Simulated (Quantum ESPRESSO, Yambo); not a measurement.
# Excitons of CaF2 (Fluorite): kernels and approximations, part 4 of 4

Aim: the absorption spectrum of CaF2 (Fluorite) with electron-hole interaction, and what each part of the kernel does.

Quantum ESPRESSO 7.5 and Yambo 5.3.0; PBE and many-body steps on it, plane waves. Known limits of the many-body steps: not at the basis limit; coarse k mesh; bindings not settled in the k mesh.

So far. Step 16 (Triplet (no exchange term)): The lowest triplet lies at 9.163 eV; without spin-orbit coupling triplets are dark, so no spectrum is read. Step 17 (Empty states on the mesh, 10×10×10 mesh, 21 bands): On this mesh the gap is 7.332 eV.

## 19. k mesh (10×10×10)

This step: Bethe-Salpeter equation on PBE with a scissors shift, plane waves, norm-conserving pseudopotentials.

The input, bse12.in:

```
optics
bss
bse
em1s
dipoles
rim_cut
RandQpts= 1000000
RandGvec= 1 RL
Chimod= "HARTREE"
BSKmod= "SEX"
BSEmod= "resonant"
BSSmod= "d"
BSENGexx= 20 Ry
BSENGBlk= 4 Ry
% BSEQptR
 1 | 1 |
%
% BSEBands
 10 | 13 |
%
% BEnRange
 0 | 13 | eV
%
% BDmRange
 0.1 | 0.1 | eV
%
BEnSteps= 131
% BLongDir
 1 | 0 | 0 |
%
% BndsRnXs
 2 | 21 |
%
NGsBlkXs= 4 Ry
% LongDrXs
 1 | 1 | 1 |
%
% KfnQP_E
 2.987 | 1.0 | 1.0 |
%
WRbsWF
FFTGvecs= 32 Ry
```

On the command line:

```console
$ OMP_NUM_THREADS=1 mpirun -n 4 yambo -F bse12.in -J bse12 -C bse12 > bse12.log
```

Output:

```text
 Yambo, version 5.3.0

 [02] CORE Variables Setup
 =========================

  [... cell, symmetries and grids as in the set-up ...]

  [02.05] Energies & Occupations
  ==============================

  [X] === General ===
  [X] Electronic Temperature                        :  0.000000  0.000000 [eV K]
  [X] Bosonic    Temperature                        :  0.000000  0.000000 [eV K]
  [X] Finite Temperature mode                       : no
  [X] El. density                                   :  0.58914E+24 [cm-3]
[...]
[08.01.04] Independent Particles properties @q1
   ===============================================

   ==========================================================

   [BSE] Exchange components :   459
   [BSE] Correlation components :    51   331

    [08.01.05.01] Screened interaction header I/O
    =============================================

    [08.01.05.02] Main kernel loop
    ==============================

    [08.01.05.03] Wave-Function Phases
    ==================================

    [BSE] WF phases found       :  47.12988 [o/o]

   [08.01.06] BSE solver(s) @q1
   ============================

   [08.01.07] Diago Solver @q1
   ===========================

 [11] Game Over & Game summary
```

Hardware: 4 MPI ranks of Arm Neoverse V1, shared host.

Numbers from this step:

```
transitions in the window                                      : 3000
direct gap of the transition levels                            : 10.57 eV
lowest state                                                   : 9.281 eV
first strong exciton (over a fiftieth of the strongest listed) : 9.409 eV
binding of the lowest state below the direct gap               : 1.291 eV
Coulomb term of one mesh cell                                  : 0.5961 eV
```

The lowest state lies at 9.281 eV, 1.291 eV under the direct gap.

The window of bands is narrower than in the first exciton run, so this row is not like for like with it.

The program warns that the window of bands cuts a degenerate level, which breaks the symmetry of states and spectrum.

## 20. Triplet (no exchange term)

bse13.in, as its differences from bse12.in of step 19:

```diff
@@ -12,3 +12,3 @@
 BSSmod= "d"
-BSENGexx= 20 Ry
+BSENGexx= 1 RL
 BSENGBlk= 4 Ry
```

On the command line:

```console
$ OMP_NUM_THREADS=1 mpirun -n 4 yambo -F bse13.in -J bse13,bse12_W -C bse13 > bse13.log
```

Output:

```text
 Yambo, version 5.3.0

 [02] CORE Variables Setup
 =========================

  [... cell, symmetries and grids as in the set-up ...]

  [02.05] Energies & Occupations
  ==============================

  [X] === General ===
  [X] Electronic Temperature                        :  0.000000  0.000000 [eV K]
  [X] Bosonic    Temperature                        :  0.000000  0.000000 [eV K]
  [X] Finite Temperature mode                       : no
  [X] El. density                                   :  0.58914E+24 [cm-3]
[...]
[06] Dipoles
 ============

  [06.01] Setup: observables and procedures
  =========================================

  [WARNING] [r,Vnl^pseudo] included in position and velocity dipoles.

  [WARNING] In case H contains other non local terms, these are neglected

 [07] Static Dielectric Matrix
 =============================

    [08.01.05.02] Main kernel loop
    ==============================

    [08.01.05.03] Wave-Function Phases
    ==================================

    [BSE] WF phases found       :  47.12988 [o/o]

   [08.01.06] BSE solver(s) @q1
   ============================

   [08.01.07] Diago Solver @q1
   ===========================

 [11] Game Over & Game summary
```

The lowest triplet lies at 9.189 eV; without spin-orbit coupling triplets are dark, so no spectrum is read.

The program warns that the window of bands cuts a degenerate level, which breaks the symmetry of states and spectrum.

## 21. Empty states on the mesh, 12×12×12 mesh, 21 bands

This step: Quantum ESPRESSO 7.5; DFT, PBE, plane waves, norm-conserving pseudopotentials.

The input, pw.in:

```
&control
  calculation = 'nscf'
  prefix = 'x'
  outdir = 'o'
  pseudo_dir = 'pseudo'
/
&system
  ibrav = 0
  nat = 3
  ntyp = 2
  ecutwfc = 72.0
  nbnd = 21
  force_symmorphic = .true.
/
&electrons
  conv_thr = 1e-9
  electron_maxstep = 80
  diago_full_acc = .true.
  diago_thr_init = 5e-6
/
ATOMIC_SPECIES
  Ca 40.078 Ca.upf
  F 18.998 F.upf
CELL_PARAMETERS angstrom
  0.0000000000 2.7310000000 2.7310000000
  2.7310000000 0.0000000000 2.7310000000
  2.7310000000 2.7310000000 -0.0000000000
ATOMIC_POSITIONS crystal
  Ca 0.0000000000 0.0000000000 0.0000000000
  F 0.2500000000 0.2500000000 0.2500000000
  F 0.7500000000 0.7500000000 0.7500000000
K_POINTS automatic
  12 12 12 0 0 0
```

On the command line:

```console
$ OMP_NUM_THREADS=1 mpirun -n 4 pw.x -nk 4 -in pw.in > pw.out
```

Output:

```text
[banner, memory and clock lines left out]
Program PWSCF v.7.5 starts

     Atomic positions and unit cell read from directory:
     o/x.save/

     Message from routine setup:
     using ibrav=0 with symmetry is DISCOURAGED, use correct ibrav instead

     G-vector sticks info

     bravais-lattice index     =            0
     lattice parameter (alat)  =       7.2985  a.u.
     unit-cell volume          =     274.9107 (a.u.)^3
     number of atoms/cell      =            3
     number of atomic types    =            2
     number of electrons       =        24.00
[...]
-32.6333 -16.4793 -15.7061 -13.5692 -13.5692 -13.5347   1.3363   1.3363
     1.3625   3.0591   3.1106   3.1106  10.9114  12.6003  12.6004  14.5563
    14.6089  14.6089  20.0349  20.5311  20.5311

          k = 0.1179 0.1179-0.1179 (  2806 PWs)   bands (ev):

   -32.6273 -16.5253 -15.7617 -13.5768 -13.5768 -13.4458   1.4256   1.4256
     1.5191   2.8469   3.0209   3.0209  11.3978  12.6401  12.6401  14.3921
    14.5600  14.5600  19.2560  20.9584  20.9584

          k = 0.1768 0.1768-0.1768 (  2842 PWs)   bands (ev):

     [... further k-points ...]

     highest occupied, lowest unoccupied level (ev):     3.3957   10.7279

     XML data file, pseudopotentials, collected wavefunctions
```

Run time: 7.5 s. Hardware: 4 MPI ranks; peak memory 0.21 GiB; 30 s of CPU time.

Numbers from this step:

- gap: 7.332 eV
- k of the valence top: 0, -0.5, -0.5
- k of the conduction bottom: 0, 0, 0
- least direct gap: 7.585 eV
- k points computed: 72
- lowest point of the top converged band, above the valence top: 15.73 eV

On this mesh the gap is 7.332 eV.

## 22. Conversion and set-up

This step: Yambo 5.3.0; conversion and set-up on PBE, plane waves, norm-conserving pseudopotentials.

On the command line:

```console
$ (cd o/x.save; p2y > p2y.log; mv SAVE ../..); yambo > setup.log
```

Output:

```text
 Yambo, version 5.3.0

 [02] CORE Variables Setup
 =========================

  [02.01] Unit cells
  ==================

  Cell kind             :  FCC
  Atoms in the cell     :  Ca  F
  number of Ca atoms    :  1
  number of F  atoms    :  2

  List of atomic masses
  Mass of Ca    :  40.07800
  Mass of F     :  18.99800

  List of atomic coordinates    : [cc]
  Ca1       :  0.000000  0.000000  0.000000  order 1
  F1       :  2.580421  2.580421  2.580421  order 2
  F2       :  7.741263  7.741263  7.741263  order 3

  Alat factors          :  5.160842  5.160842  5.160842 [a.u.]
[...]
Q [ 2]         [rlu]: -0.12017E-17 -0.12017E-17  0.83333E-01
 Q [ 3]         [rlu]:  0.65164E-17  0.65164E-17  0.16667
[...]
Q [ 8]         [rlu]: -0.51278E-17  0.83333E-01  0.83333E-01
 Q [ 9]         [rlu]: -0.12601E-16  0.83333E-01  0.16667
 Q [10]         [rlu]:  0.65164E-17  0.83333E-01  0.25000
     [... 38 further rows ...]
 Q [49]         [rlu]:  0.083333  0.250000  0.333333
 Q [50]         [rlu]:  0.083333  0.250000  0.416667

 Remaining 22 points informations can be written running with -fatlog

  [03.01] X indexes
  =================

   [03.01.01] Sigma indexes
   ========================

 [06] Game Over & Game summary
```

## 23. k mesh (12×12×12)

This step: Bethe-Salpeter equation on PBE with a scissors shift, plane waves, norm-conserving pseudopotentials.

bse15.in, as its differences from bse13.in of step 20:

```diff
@@ -12,3 +12,3 @@
 BSSmod= "d"
-BSENGexx= 1 RL
+BSENGexx= 20 Ry
 BSENGBlk= 4 Ry
```

On the command line:

```console
$ OMP_NUM_THREADS=1 mpirun -n 4 yambo -F bse15.in -J bse15 -C bse15 > bse15.log
```

Output:

```text
 Yambo, version 5.3.0

 [02] CORE Variables Setup
 =========================

  [... cell, symmetries and grids as in the set-up ...]

  [02.05] Energies & Occupations
  ==============================

  [X] === General ===
  [X] Electronic Temperature                        :  0.000000  0.000000 [eV K]
  [X] Bosonic    Temperature                        :  0.000000  0.000000 [eV K]
  [X] Finite Temperature mode                       : no
  [X] El. density                                   :  0.58914E+24 [cm-3]
[...]
[08.01.04] Independent Particles properties @q1
   ===============================================

   ==========================================================

   [BSE] Exchange components :   459
   [BSE] Correlation components :    51   331

    [08.01.05.01] Screened interaction header I/O
    =============================================

    [08.01.05.02] Main kernel loop
    ==============================

    [08.01.05.03] Wave-Function Phases
    ==================================

    [BSE] WF phases found       :  52.77054 [o/o]

   [08.01.06] BSE solver(s) @q1
   ============================

   [08.01.07] Diago Solver @q1
   ===========================

 [11] Game Over & Game summary
```

This step gave:

```yaml
transitions_in_the_window: 5184
direct_gap_of_the_transition_levels: 10.57 eV
lowest_state: 9.266 eV
first_strong_exciton_over_a_fiftieth_of_the_strongest_listed: 9.395 eV
binding_of_the_lowest_state_below_the_direct_gap: 1.306 eV
coulomb_term_of_one_mesh_cell: 0.4967 eV
```

The lowest state lies at 9.266 eV, 1.306 eV under the direct gap.

The ε₂ has structure finer than the step of the table below, so its rows give means over 0.25 eV, whole bins alone (the curve runs from 0 to 13 eV). Peaks (eV: height): BSE 9.400: 2.61; no electron-hole interaction 11.200: 0.548, 11.900: 0.735, 12.500: 0.688.

Field along x; broadening 0.1 eV; transition window only. Limits: finite bands, cutoff and mesh. Table of ε₂ by photon energy; means over each step:

```csv
photon energy (eV),BSE,no electron-hole interaction
0.25,4.7e-4,3.3e-4
0.50,5.0e-4,3.4e-4
0.75,5.3e-4,3.6e-4
1.00,5.6e-4,3.8e-4
1.25,5.9e-4,3.9e-4
1.50,6.3e-4,4.1e-4
1.75,6.6e-4,4.3e-4
2.00,7.1e-4,4.5e-4
2.25,7.5e-4,4.8e-4
2.50,8.1e-4,5.0e-4
2.75,8.7e-4,5.3e-4
3.00,9.3e-4,5.6e-4
3.25,0.00100,6.0e-4
3.50,0.00108,6.3e-4
3.75,0.00117,6.7e-4
4.00,0.00128,7.2e-4
4.25,0.00140,7.6e-4
4.50,0.00153,8.2e-4
4.75,0.00169,8.8e-4
5.00,0.00187,9.4e-4
5.25,0.00209,0.00101
5.50,0.00234,0.00110
5.75,0.00265,0.00119
6.00,0.00302,0.00129
6.25,0.00348,0.00141
6.50,0.00405,0.00155
6.75,0.00479,0.00171
7.00,0.00576,0.00189
7.25,0.00706,0.00211
7.50,0.00888,0.00237
7.75,0.0115,0.00268
8.00,0.0157,0.00306
8.25,0.0228,0.00352
8.50,0.0366,0.00411
8.75,0.0693,0.00487
9.00,0.192,0.00588
9.25,1.11,0.00726
9.50,1.37,0.00927
9.75,0.256,0.0124
10.00,0.168,0.0179
10.25,0.232,0.0302
10.50,0.342,0.0782
10.75,0.229,0.248
11.00,0.319,0.327
11.25,0.294,0.495
11.50,0.258,0.495
11.75,0.227,0.639
12.00,0.148,0.621
12.25,0.0973,0.592
12.50,0.0681,0.649
12.75,0.0349,0.613
```

The window of bands is narrower than in the first exciton run, so this row is not like for like with it.

The program warns that the window of bands cuts a degenerate level, which breaks the symmetry of states and spectrum.

## 24. Triplet (no exchange term)

bse16.in, as its differences from bse15.in of step 23:

```diff
@@ -12,3 +12,3 @@
 BSSmod= "d"
-BSENGexx= 20 Ry
+BSENGexx= 1 RL
 BSENGBlk= 4 Ry
```

On the command line:

```console
$ OMP_NUM_THREADS=1 mpirun -n 4 yambo -F bse16.in -J bse16,bse15_W -C bse16 > bse16.log
```

Output:

```text
 Yambo, version 5.3.0

 [02] CORE Variables Setup
 =========================

  [... cell, symmetries and grids as in the set-up ...]

  [02.05] Energies & Occupations
  ==============================

  [X] === General ===
  [X] Electronic Temperature                        :  0.000000  0.000000 [eV K]
  [X] Bosonic    Temperature                        :  0.000000  0.000000 [eV K]
  [X] Finite Temperature mode                       : no
  [X] El. density                                   :  0.58914E+24 [cm-3]
[...]
[06] Dipoles
 ============

  [06.01] Setup: observables and procedures
  =========================================

  [WARNING] [r,Vnl^pseudo] included in position and velocity dipoles.

  [WARNING] In case H contains other non local terms, these are neglected

 [07] Static Dielectric Matrix
 =============================

    [08.01.05.02] Main kernel loop
    ==============================

    [08.01.05.03] Wave-Function Phases
    ==================================

    [BSE] WF phases found       :  52.77054 [o/o]

   [08.01.06] BSE solver(s) @q1
   ============================

   [08.01.07] Diago Solver @q1
   ===========================

 [11] Game Over & Game summary
```

The lowest triplet lies at 9.172 eV; without spin-orbit coupling triplets are dark, so no spectrum is read.

The program warns that the window of bands cuts a degenerate level, which breaks the symmetry of states and spectrum.

## 25. Spectrum in a wider window

The input, bse17.in:

```
optics
bss
bse
em1s
dipoles
rim_cut
RandQpts= 1000000
RandGvec= 1 RL
Chimod= "HARTREE"
BSKmod= "SEX"
BSEmod= "resonant"
BSSmod= "h"
BSENGexx= 20 Ry
BSENGBlk= 4 Ry
% BSEQptR
 1 | 1 |
%
% BSEBands
 10 | 16 |
%
% BEnRange
 0 | 16 | eV
%
% BDmRange
 0.1 | 0.1 | eV
%
BEnSteps= 161
% BLongDir
 1 | 0 | 0 |
%
% BndsRnXs
 2 | 21 |
%
NGsBlkXs= 4 Ry
% LongDrXs
 1 | 1 | 1 |
%
% KfnQP_E
 2.987 | 1.0 | 1.0 |
%
BSHayTrs= -0.02
FFTGvecs= 32 Ry
```

On the command line:

```console
$ OMP_NUM_THREADS=1 mpirun -n 4 yambo -F bse17.in -J bse17,bse15_W -C bse17 > bse17.log
```

Output:

```text
 Yambo, version 5.3.0

 [02] CORE Variables Setup
 =========================

  [... cell, symmetries and grids as in the set-up ...]

  [02.05] Energies & Occupations
  ==============================

  [X] === General ===
  [X] Electronic Temperature                        :  0.000000  0.000000 [eV K]
  [X] Bosonic    Temperature                        :  0.000000  0.000000 [eV K]
  [X] Finite Temperature mode                       : no
  [X] El. density                                   :  0.58914E+24 [cm-3]
[...]
[07] Static Dielectric Matrix
 =============================

    [08.01.05.02] Main kernel loop
    ==============================

    [08.01.05.03] Wave-Function Phases
    ==================================

    [BSE] WF phases found       :  52.02960 [o/o]

   [08.01.06] BSE solver(s) @q1
   ============================

   [08.01.07] Haydock Solver in the optics basis @q1 using the hermitian scheme
   ============================================================================

   Accuracy (requested)      : -0.020000 [o/o]
   Accuracy (reached)        :  0.016104 [o/o]
   Iterations                :   38

 [11] Game Over & Game summary
```

Numbers from this step:

```yaml
transitions_in_the_window: 20736
direct_gap_of_the_transition_levels: 10.57 eV
```

The program warns that the window of bands cuts a degenerate level, which breaks the symmetry of states and spectrum.

## 26. The runs together

```csv
run,mesh,transitions,broadening (eV),direct gap (eV),lowest state (eV),binding (eV),mesh cell's term (eV),tallest peak (eV),height
excitons,4×4×4,1536,0.1,10.572,9.006,1.566,1.494,9.90,12.3
triplet (no exchange term),4×4×4,1536,0.1,10.572,8.887,1.685,1.494,-,-
k mesh (6×6×6),6×6×6,2592,0.1,10.572,9.129,1.443,0.995,10.10,3.61
triplet (no exchange term),6×6×6,2592,0.1,10.572,9.035,1.537,0.995,-,-
k mesh (8×8×8),8×8×8,3072,0.1,10.572,9.250,1.322,0.745,9.40,2.95
triplet (no exchange term),8×8×8,3072,0.1,10.572,9.163,1.409,0.745,-,-
k mesh (10×10×10),10×10×10,3000,0.1,10.572,9.281,1.291,0.596,9.40,2.57
triplet (no exchange term),10×10×10,3000,0.1,10.572,9.189,1.383,0.596,-,-
k mesh (12×12×12),12×12×12,5184,0.1,10.572,9.266,1.306,0.497,9.40,2.61
triplet (no exchange term),12×12×12,5184,0.1,10.572,9.172,1.400,0.497,-,-
spectrum in a wider window,12×12×12,20736,0.1,10.572,-,-,-,9.20,6.14
```

## 27. Outcome

| Quantity | Value |
| --- | --- |
| excitons | lowest state 9.006 eV (not settled in the k mesh) |
| triplet (no exchange term) | lowest state 8.887 eV (not settled in the k mesh) |
| k mesh (6×6×6) | lowest state 9.129 eV (not settled in the k mesh) |
| triplet (no exchange term) | lowest state 9.035 eV (not settled in the k mesh) |
| k mesh (8×8×8) | lowest state 9.250 eV (not settled in the k mesh) |
| triplet (no exchange term) | lowest state 9.163 eV (not settled in the k mesh) |
| k mesh (10×10×10) | lowest state 9.281 eV |
| triplet (no exchange term) | lowest state 9.189 eV |
| k mesh (12×12×12) | lowest state 9.266 eV |
| triplet (no exchange term) | lowest state 9.172 eV |

**Reading.** On the 4×4×4 mesh the lowest exciton lies at 9.006 eV, 1.566 eV below the direct gap; one cell of the mesh carries a screened Coulomb term of 1.49 eV, so this binding is not shown settled. Between the two densest meshes the binding falls by -0.15 of the fall in the mesh cell's term (the screened Coulomb energy of a charge repeated on the supercell that the mesh stands for), so it has nearly stopped following the mesh. Triplet (no exchange term), against «excitons (4×4×4)»: the lowest state moves by −0.120 eV (keys changed: BSENGexx). Triplets are dark. k mesh (6×6×6), against «excitons (4×4×4)»: the lowest state moves by +0.123 eV (keys changed: BSEBands, the mesh and the band window). Triplet (no exchange term), against «k mesh (6×6×6)»: the lowest state moves by −0.093 eV (keys changed: BSENGexx). Triplets are dark. k mesh (8×8×8), against «k mesh (6×6×6)»: the lowest state moves by +0.121 eV (keys changed: BSEBands, the mesh and the band window). Triplet (no exchange term), against «k mesh (8×8×8)»: the lowest state moves by −0.087 eV (keys changed: BSENGexx). Triplets are dark. k mesh (10×10×10), against «k mesh (8×8×8)»: the lowest state moves by +0.032 eV (keys changed: BSEBands, the mesh and the band window). Triplet (no exchange term), against «k mesh (10×10×10)»: the lowest state moves by −0.093 eV (keys changed: BSENGexx). Triplets are dark. k mesh (12×12×12), against «k mesh (10×10×10)»: the lowest state moves by −0.015 eV. Triplet (no exchange term), against «k mesh (12×12×12)»: the lowest state moves by −0.094 eV (keys changed: BSENGexx). Triplets are dark. A rigid shift treats all transitions alike. In the G0W0 table the openings from the upper filled bands to the empty bands at the same k run from +2.99 to +5.26 eV (median +4.80), where the shift is +2.99 eV, so peaks stand off by such differences. Lines within a few meV of each other can be one level split by numerical noise, or distinct levels. Screening is static and electronic alone, and only transitions inside the band window count. The 4×4×4 mesh is coarse for this cell, which bears on the long-range parts of exchange and screening.

[Paths, hosts, dates, memory and timing lines, banners, echoed tables and standing remarks are left out of the program output.]

[Logs are printed without paths, hosts, clocks, repeated set-up lines and the standing remarks that a program may print on its own settings, such as how far it seeks lower states.]

[Runs of the session that timed out or met a known fault of the program may be left out.]

[Hosts, paths, dates, database ids (printed as entryN), source tags and the programs' standing remarks are cut or masked in the printed files.]
